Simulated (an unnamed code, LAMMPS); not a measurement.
# Al2O3 with crystalline order left by the classical run (155 atoms): cheaper and dearer calculations compared

Aim: see how far forces, energy, pressure and gap of Al2O3 with crystalline order left by the classical run (155 atoms) move when the settings change, and what each change costs. A setting counts as converged where the r.m.s. difference of forces stays under 1 % of the r.m.s. force.

Program: the unnamed code. Level of theory: Kohn-Sham DFT, PBE, PAW (set soft_2), plane waves. Results are calculated unless marked as measured.

Measured values to set the calculation against. The mean number of oxygen atoms around aluminium in anodized alumina glass was determined from the peak areas of a solid-state aluminium NMR spectrum (“Structure of alumina glass”, 2022, PMC8752723): number of O about Al 4.73.

## Step 1: The structure

The cell holds 155 atoms: 62 Al and 93 O. Its edges and angles: a = 11.340 Å, b = 11.340 Å, c = 11.340 Å, α = 90.0°, β = 90.0°, γ = 90.0°. 155 atoms (62 Al, 93 O) placed at random at 3.6 g/cm³, melted at 5000 K for 10 ps at fixed volume with the Morse and Coulomb pair potential with partial charges (Pedone, Malavasi, Menziani, Cormack and Segre, J. Phys. Chem. B 110, 11780 (2006)). Quenched from 5000 K to 300 K at 20 K/ps and fixed volume, held 5 ps, then minimised at fixed cell.

Limits known from the start: The quench rate of 20 K/ps is many orders above laboratory rates, so the cell is likely richer in defects and strain than a real sample. The network of bonds at the start is that of the classical potential that made the cell, and needn't be the one that DFT or experiment would give. Sampling is at Γ alone, for a cell whose shortest periodic width is 11 Å.

## Step 2: How the cell was made

A classical potential makes the cell.

This step: classical MD, Morse and Coulomb pair potential with partial charges (Pedone, Malavasi, Menziani, Cormack and Segre, J. Phys. Chem. B 110, 11780 (2006)) (LAMMPS 22 Jul 2025 - Update 4).

in.lmp reads:

```
# melt-quench of Al62O93
units metal
atom_style charge
boundary p p p
region box block 0 11.3402 0 11.3402 0 11.3402
create_box 2 box
mass 1 26.9815   # Al
mass 2 15.9990   # O
create_atoms 1 random 62 207889 NULL overlap 1.5 maxtry 2000
create_atoms 2 random 93 207896 NULL overlap 1.5 maxtry 2000
pair_style hybrid/overlay pedone 5.5 coul/long 8.0
pair_coeff * * coul/long
pair_coeff 1 2 pedone 0.361581 1.900442 2.164818 0.9   # Al-O
pair_coeff 2 2 pedone 0.042395 1.379316 3.618701 22   # O-O
set type 1 charge 1.8
set type 2 charge -1.2
kspace_style pppm 1.0e-4
neigh_modify delay 0 every 1 check yes
thermo_style custom step time temp pe press density
thermo_modify norm yes
timestep 0.002
thermo 100
min_style cg
minimize 1e-4 1e-4 200 2000
reset_timestep 0
velocity all create 5000 207890 mom yes dist gaussian
fix lim all nve/limit 0.05
fix lan all langevin 5000 5000 0.2 207891 zero yes
thermo 500
run 1000 post no
unfix lim
unfix lan
thermo 833
fix md all nvt temp 5000 5000 0.2
run 5000 post no
unfix md
thermo 11750
fix md all nvt temp 5000 300 0.2
run 117500 post no
unfix md
thermo 1250
fix md all nvt temp 300 300 0.2
run 2500 post no
unfix md
thermo 100
min_style cg
minimize 0 1e-3 2000 20000
write_dump all custom glass.dump id type xs ys zs modify sort id
```

Command:

```sh
$ lmp -in in.lmp -log none -nocite
```

Numbers of over 12 decimals in the logs are rounded to 6 here.

The log of the run:

```text
LAMMPS (22 Jul 2025 - Update 4)
Created orthogonal box = (0 0 0) to (11.3402 11.3402 11.3402)
Created 62 atoms
Created 93 atoms
PPPM initialization ...
  G vector (1/distance) = 0.37865956
  grid = 12 12 12
  estimated relative force accuracy = 7.2540832e-05
   Step          Time           Temp          PotEng         Press         Density
         0   0              0             -2.0210866      1161726.6      3.5989718
        80   0.16           0             -13.537013      27616.295      3.5989718
Minimization stats:
  Stopping criterion = energy tolerance
  Energy initial, next-to-last, final =
     -2.02108657828282   -13.536242141153  -13.5370134518592
  Force two-norm initial, final = 398.42164 1.9112903
  Iterations, force evaluations = 80 107
   Step          Time           Temp          PotEng         Press         Density
         0   0              5000          -13.537013      100513.74      3.5989718
       500   1              2314.4031     -13.312716      52450.61       3.5989718
      1000   2              2168.9725     -13.313237      58106.979      3.5989718
   Step          Time           Temp          PotEng         Press         Density
[... 2 lines left out ...]
      2499   4.998          5256.6485     -12.874101      210997.93      3.5989718
      3332   6.664          5318.931      -12.846357      229643.12      3.5989718
      4165   8.33           5011.9237     -12.863934      213904.22      3.5989718
      4998   9.996          5070.3776     -12.778722      246677.56      3.5989718
      5831   11.662         4875.7101     -12.77385       268304.94      3.5989718
[... 1 line left out ...]
   Step          Time           Temp          PotEng         Press         Density
[... 12 lines left out ...]
   Step          Time           Temp          PotEng         Press         Density
[... 2 lines left out ...]
    125000   250            274.24228     -13.649928     -61243.809      3.5989718
    126000   252            297.18143     -13.654037     -69876.376      3.5989718
   Step          Time           Temp          PotEng         Press         Density
    126000   252            297.18143     -13.654037     -69876.376      3.5989718
    126012   252.024        297.18143     -13.693233     -75455.851      3.5989718
Minimization stats:
  Stopping criterion = linesearch alpha is zero
  Energy initial, next-to-last, final =
     -13.6540372371322  -13.6932334347182  -13.6932334347182
  Force two-norm initial, final = 15.124499 0.57906073
  Iterations, force evaluations = 12 57
```

## Step 3: Plane-wave single point

The first run fixes the reference, at a cutoff of 420 eV.

input.yaml reads:

```yaml
crystal:
  lattice:
    - [11.3402, 0.0, 0.0]
    - [0.0, 11.3402, 0.0]
    - [0.0, 0.0, 11.3402]
  atoms:
    - { symbol: Al, position: [0.14992, 0.91733, 0.64173] }
    - { symbol: Al, position: [0.11758, 0.45407, 0.62948] }
    - { symbol: Al, position: [0.52477, 0.10039, 0.45453] }
    - { symbol: Al, position: [0.0481, 0.95574, 0.19074] }
    - { symbol: Al, position: [0.01551, 0.68467, 0.72764] }
    - { symbol: Al, position: [0.50764, 0.74595, 0.2137] }
    - { symbol: Al, position: [0.5402, 0.02211, 0.16465] }
    - { symbol: Al, position: [0.61839, 0.22397, 0.67162] }
    - { symbol: Al, position: [0.6582, 0.05643, 0.89748] }
    - { symbol: Al, position: [0.30605, 0.80214, 0.41548] }
    - { symbol: Al, position: [0.74255, 0.319, 0.86677] }
    - { symbol: Al, position: [0.39366, 0.2715, 0.30729] }
    - { symbol: Al, position: [0.77081, 0.97689, 0.38129] }
    - { symbol: Al, position: [0.8961, 0.69958, 0.28425] }
    - { symbol: Al, position: [0.39322, 0.64316, 0.01572] }
    - { symbol: Al, position: [0.28145, 0.05199, 0.40256] }
    - { symbol: Al, position: [0.91705, 0.01824, 0.70242] }
    - { symbol: Al, position: [0.75116, 0.14762, 0.13069] }
    - { symbol: Al, position: [0.02458, 0.10332, 0.44165] }
    - { symbol: Al, position: [0.53588, 0.47676, 0.17896] }
    - { symbol: Al, position: [0.01915, 0.85085, 0.45319] }
    - { symbol: Al, position: [0.68405, 0.59854, 0.33396] }
    - { symbol: Al, position: [0.5968, 0.54247, 0.55361] }
    - { symbol: Al, position: [0.25447, 0.54626, 0.82935] }
    - { symbol: Al, position: [0.26084, 0.79795, 0.81374] }
    - { symbol: Al, position: [0.91094, 0.608, 0.99558] }
    - { symbol: Al, position: [0.15154, 0.1913, 0.64059] }
    - { symbol: Al, position: [0.37355, 0.53817, 0.35068] }
    - { symbol: Al, position: [0.50381, 0.27991, 0.02943] }
    - { symbol: Al, position: [0.92566, 0.87294, 0.9698] }
    - { symbol: Al, position: [0.6026, 0.80669, 0.97583] }
    - { symbol: Al, position: [0.65337, 0.3241, 0.35754] }
    [... 117 atom lines left out ...]
    - { symbol: O, position: [0.11622, 0.79801, 0.74986] }
    - { symbol: O, position: [0.89752, 0.89328, 0.80843] }
    - { symbol: O, position: [0.24913, 0.91576, 0.92206] }
    - { symbol: O, position: [0.02643, 0.24297, 0.97609] }
    - { symbol: O, position: [0.00182, 0.9506, 0.58314] }
    - { symbol: O, position: [0.86043, 0.10456, 0.40252] }
kpoints:
  mp_grid: { grid: [1, 1, 1] }
hamiltonian:
  xc: pbe
scf:
  occupations: { method: fixed }
output:
  forces: true
  stress: true
  populations: true
  dos:
    method: { smearing: { sigma: 0.15 } }
    de: 0.1
    projected: { site_lists: { Al: [Al], O: [O] } }
  eigenvalues: true
  write_density: true
  write_potential: true
  volumetric_format: npy
  elf: true
```

Command:

```sh
$ dft run input.yaml --threads 4 --pin off --max-ram 8192MiB --backend cpu --events-out ev --progress --plain --runs-dir out
```

The log of the run:

```text
Engine: dft, aarch64-unknown-linux-gnu
Pseudopotentials: kind: paw
Pseudopotential: Al, paw, valence charge 3, recommended cutoff 420 eV (normal), Al.paw
Pseudopotential: O, paw, valence charge 6, recommended cutoff 420 eV (normal), O.paw
[... 5 lines on functional and potentials left out ...]
Crystal: 155 atoms, lattice volume = 1458.351 Å³
Basis set: ecut = 420 eV, 28425 PW (Γ), exchange–correlation on 160×160×160 points (8 copies of the dense FFT grid, shifted against one another)
Bands: 527, of which v1, the nominal top of the filled ones, is band 372 counted from 1 (371 counted from 0)
Symmetry: 1 space group operations
Space group: P1 (ITA 1), of the structure as read, at distance tolerance 1.1e-4 Å
k-points: 1
[... 5 lines on functional and potentials left out ...]
Initial density: superposition of atomic densities (neutral atoms: chi_scale 0, normalization atom), corrected by the library's trained network
Initial wavefunctions: pseudopotential atomic-orbital guess
Functional: x = pbe(κ = 0.804, μ = 0.219515), c = pbe(β = 0.066725)
SCF iter   1: F=—  HF=-86306.281988 eV  |F-HF|=—  |Δ(HF+E_count)|=         —  Δρ=2.57e-3  dr2=2.12e-1  ethr=1.77e-3  ⟨swp⟩=5.0  Hψ=1909  notcnv=0  defer=150
preconditioner: auto → Resta (q_TF=auto, 2.439 Å⁻¹)  ε∞=3.6  [insulator: Δε(μ)=4.076 eV  Ē_g=16.400 eV  n_scr=364 (ndim 8)  ℏωp=26.5 eV  f_vac=0.000  ε∞_Penn≈3.6]
SCF iter   2: F=—  HF=-86306.241883 eV  |F-HF|=—  |Δ(HF+E_count)|=   4.01e-2  Δρ=1.34e-3  dr2=4.83e-2  ethr=2.85e-5  ⟨swp⟩=2.0  Hψ=978  notcnv=0  defer=153
SCF iter   3: F=—  HF=-86306.237232 eV  |F-HF|=—  |Δ(HF+E_count)|=   4.65e-3  Δρ=5.78e-4  dr2=9.63e-3  ethr=6.49e-6  ⟨swp⟩=2.0  Hψ=661  notcnv=0  defer=153
SCF iter   4: F=—  HF=-86306.235485 eV  |F-HF|=—  |Δ(HF+E_count)|=   1.75e-3  Δρ=2.08e-4  dr2=5.25e-4  ethr=1.29e-6  ⟨swp⟩=2.0  Hψ=667  notcnv=0  defer=153
SCF iter   5: F=—  HF=-86306.235493 eV  |F-HF|=—  |Δ(HF+E_count)|=   8.59e-6  Δρ=1.12e-4  dr2=1.34e-4  ethr=7.06e-8  ⟨swp⟩=2.0  Hψ=666  notcnv=0  defer=151
SCF iter   6: F=—  HF=-86306.235464 eV  |F-HF|=—  |Δ(HF+E_count)|=   2.94e-5  Δρ=2.22e-5  dr2=4.99e-6  ethr=1.80e-8  ⟨swp⟩=2.0  Hψ=684  notcnv=0  defer=148
SCF iter   7: F=—  HF=-86306.233595 eV  |F-HF|=—  |Δ(HF+E_count)|=   1.87e-3  Δρ=1.04e-5  dr2=9.77e-7  ethr=6.71e-10  ⟨swp⟩=2.0  Hψ=899  notcnv=0  defer=148
SCF iter   8: F=—  HF=-86306.233595 eV  |F-HF|=—  |Δ(HF+E_count)|=   4.14e-7  Δρ=4.49e-6  dr2=2.12e-7  ethr=1.31e-10  ⟨swp⟩=2.0  Hψ=746  notcnv=0  defer=148
SCF iter   9: F=-86306.233595 eV  HF=-86306.233595 eV  |F-HF|=1.21e-8  |Δ(HF+E_count)|=   2.25e-8  Δρ=1.45e-6  dr2=2.23e-8  ethr=1.34e-11  ⟨swp⟩=25.0  Hψ=4752  notcnv=0
SCF 1 converged in 9 iterations: F = -86306.233595 eV  dr2 = 2.23e-8
  greatest PAW one-centre occupation: 0.866 electrons in one spin orbital (limit 2), on the O atom at site 86 (counted from 0), in its partial waves of l = 0
SCF converged after 9 iterations
Free energy (F): -86306.233595 eV
Harris-Foulkes:  -86306.233595 eV  (|F-HF|=1.21e-8)
Internal energy: -86306.233595 eV  (E = F + TS)
E sigma→0 (E₀):  -86306.233595 eV
Fermi energy:    7.365368 eV
--- Per-component energies (eV) ---
  E_band       = 175.863361
  E_kinetic    = 18253.798625
  E_local      = -33555.700305  (includes V_loc(G=0)·N_el)
  E_nonlocal   = 5051.094794
  E_hartree    = 12401.594265
  E_xc         = -9474.479780
  E_vxc        = -10752.299935  (∫ρ·V_xc dr)
  E_paw        = -43744.743864  (= ΣΔE_a)
  E_vpaw       = -3624.449040  (= ΣTr[D̂ρ^β])
  E_aug_tail   = 0.235114  (compensation charges beyond the density's cutoff)
  E_ewald      = -35238.032445
  E_smearing   = -0.000000  (= −TS)
  E_closure    = -0.000000  (closes the sum)
  Σ components = -86306.233595   (vs F -86306.233595, Δ=0.00e0)
--- Forces (eV/Å), atoms counted from 1 ---
  atom   1  Al    -0.00105199     0.19670891     0.07341354
  atom   2  Al    -0.07274476    -0.00320863    -0.00349060
  atom   3  Al    -0.13071275     0.02940805     0.14727753
  atom   4  Al    -0.18861030     0.24851454    -0.00990393
  atom   5  Al    -0.21968112    -0.41145332    -0.49354727
  atom   6  Al    -0.26582734    -0.24949036    -0.02568599
  atom   7  Al    -0.17925366     0.11984929     0.03347915
  atom   8  Al     0.87736826    -0.05330546     0.00898373
  atom   9  Al     0.26365873     0.35014427    -0.14547679
  atom  10  Al     0.45087191    -0.57174500    -0.02639733
  atom  11  Al     0.16872471    -0.00220865    -0.23652928
  atom  12  Al     0.11037949    -0.36363546     0.21978604
  atom  13  Al    -0.23391027    -0.31600177     0.36574634
  atom  14  Al    -0.43878056     0.40851869     0.22964996
[...]
atom 154  O      0.16235056     0.20934911    -0.36244681
  atom 155  O      0.80155771     0.32553785    -0.86296041
  max |Σ_I F_I| component: 1.49e-4 eV/Å
--- Stress (GPa, compression-positive) ---
        8.914068       1.263874       0.521113
        1.263875       2.050243       4.364556
        0.521113       4.364549       5.813880
  P = ⅓ Tr σ = 5.5927 GPa (55.927 kbar)
--- Band table (eV) ---
  k-point 0: bands = ["-12.6087", "-12.2256", "-12.1615", "-12.0860", [... 511 levels ...], "18.8261", "18.8364", "18.8669", "18.8832", "18.9032", "18.9316", "18.9592", "19.0144", "19.0340", "19.0522", "19.0839", "19.1254"]
--- Löwdin populations: 155 sites ---
  site symbol       q [e]
     0     Al      1.6933
     1     Al      1.7086
     2     Al      1.7334
[...]
154      O      6.8059
  spilling = 0.008149 (of n_electrons = 744.000000)
```

It took 41 s on 4 threads of Arm Neoverse V1, shared host; peak memory 2.2 GiB.

Numbers from this run:

```yaml
free_energy: -86306.2336 eV
free_energy_per_atom: -556.8144 eV/atom
scf_cycles: 9
pressure: 5.593 GPa
r_m_s_force_component: 0.4062 eV/Å
longest_force: 1.618 eV/Å
fermi_energy: 7.365 eV
spacing_of_highest_filled_and_lowest_empty_level: 3.939 eV
spilling_of_the_projection: 0.008149
```

The r.m.s. force component of 0.41 eV/Å and the pressure of 5.6 GPa set the scale for the differences below.

## Step 4: Cutoff 250 eV

A lower cutoff means fewer plane waves; the question is what that does to the forces. It goes from 420 to 250 eV.

input.yaml, the sections that differ from step 3:

```yaml
output:
  forces: true
  stress: true
  populations: intrinsic
  dos:
    method: { smearing: { sigma: 0.15 } }
    de: 0.1
    projected: { site_lists: { Al: [Al], O: [O] } }
  eigenvalues: true
basis:
  ecutwfc: "250 eV"
# crystal, kpoints, hamiltonian, scf: as in step 3
```

The log of the run:

```text
Warning: basis.ecutwfc = 250 eV is below the records' recommended 420 eV, and the density's cutoff is lower with it unless basis.ecutrho_ratio is high enough to keep the records' density cutoff: compare with a run at a higher cutoff
[...]
Crystal: 155 atoms, lattice volume = 1458.351 Å³
Basis set: ecut = 250 eV, 13133 PW (Γ), exchange–correlation on 120×120×120 points (8 copies of the dense FFT grid, shifted against one another)
Bands: 527, of which v1, the nominal top of the filled ones, is band 372 counted from 1 (371 counted from 0)
Symmetry: 1 space group operations
[...]
k-points: 1
[...]
SCF iter   1: F=—  HF=-86140.701427 eV  |F-HF|=—  |Δ(HF+E_count)|=         —  Δρ=5.71e-2  dr2=1.48e1  ethr=1.77e-3  ⟨swp⟩=5.0  Hψ=1838  notcnv=0  defer=150
[...]
SCF iter  10: F=-86137.603958 eV  HF=-86137.603958 eV  |F-HF|=2.11e-8  |Δ(HF+E_count)|=   5.49e-8  Δρ=1.93e-6  dr2=3.51e-8  ethr=1.34e-11  ⟨swp⟩=20.0  Hψ=3378  notcnv=0
SCF 1 converged in 10 iterations: F = -86137.603958 eV  dr2 = 3.51e-8
[...]
SCF converged after 10 iterations
Free energy (F): -86137.603958 eV
[...]
Internal energy: -86137.603958 eV  (E = F + TS)
E sigma→0 (E₀):  -86137.603958 eV
Fermi energy:    7.409128 eV
[...]
--- Forces (eV/Å), atoms counted from 1 ---
  atom   1  Al    -0.09803515     0.42872741     0.18278761
  atom   2  Al     0.05317342    -0.24490543     0.18645433
  atom   3  Al    -0.11927153    -0.04558254     0.46561743
  atom   4  Al    -0.12776425     0.35823548    -0.13518941
  atom   5  Al    -0.35154982    -0.44231445    -0.31616606
  atom   6  Al    -0.08414848    -0.53741683    -0.21505070
  atom   7  Al    -0.22164325    -0.04043600    -0.19510251
  atom   8  Al     0.93611088    -0.09063285     0.01605544
  atom   9  Al     0.17290991     0.49278437    -0.13448216
  atom  10  Al     0.65732243    -0.51332109    -0.18286812
  atom  11  Al     0.08733964     0.01877968    -0.26145956
  atom  12  Al     0.13515669    -0.35108464    -0.00770201
  atom  13  Al    -0.23827247    -0.30263656     0.38174788
  atom  14  Al    -0.55873201     0.51862757     0.40862402
[...]
atom 154  O     -0.05997694     0.15437907    -0.44973514
  atom 155  O      0.97354013     0.52410556    -1.37389363
  max |Σ_I F_I| component: 1.61e-4 eV/Å
--- Stress (GPa, compression-positive) ---
       11.986812       1.579725       0.348885
        1.579728       4.988672       5.212201
        0.348886       5.212193       9.034195
  P = ⅓ Tr σ = 8.6699 GPa (86.699 kbar)
--- Band table (eV) ---
[...]
--- intrinsic populations: 155 sites ---
  site symbol       q [e]
     0     Al      1.6648
     1     Al      1.6796
     2     Al      1.7036
[...]
154      O      6.8890
  spilling = 0.000000 (of n_electrons = 744.000000)
```

It took 24 s on 4 threads; peak memory 1.2 GiB; 91 s of CPU time.

The program notes that the cutoff lies under the one recommended for these potentials.

Forces differ from the reference by 159 meV/Å r.m.s., 39 % of their size, far over a tolerance of 1 %; the energy by +1088 meV/atom, the pressure by +3.1 GPa and the gap by -0.22 eV. The setting is coarser than the default on purpose.

(Continued in part 2 of 3.)

[Logs are printed without paths, hosts, clocks, repeated set-up lines and the standing remarks that a program may print on its own settings, such as how far it seeks lower states.]

[Hosts, paths, dates, database ids (printed as entryN), source tags and the programs' standing remarks are cut or masked in the printed files.]
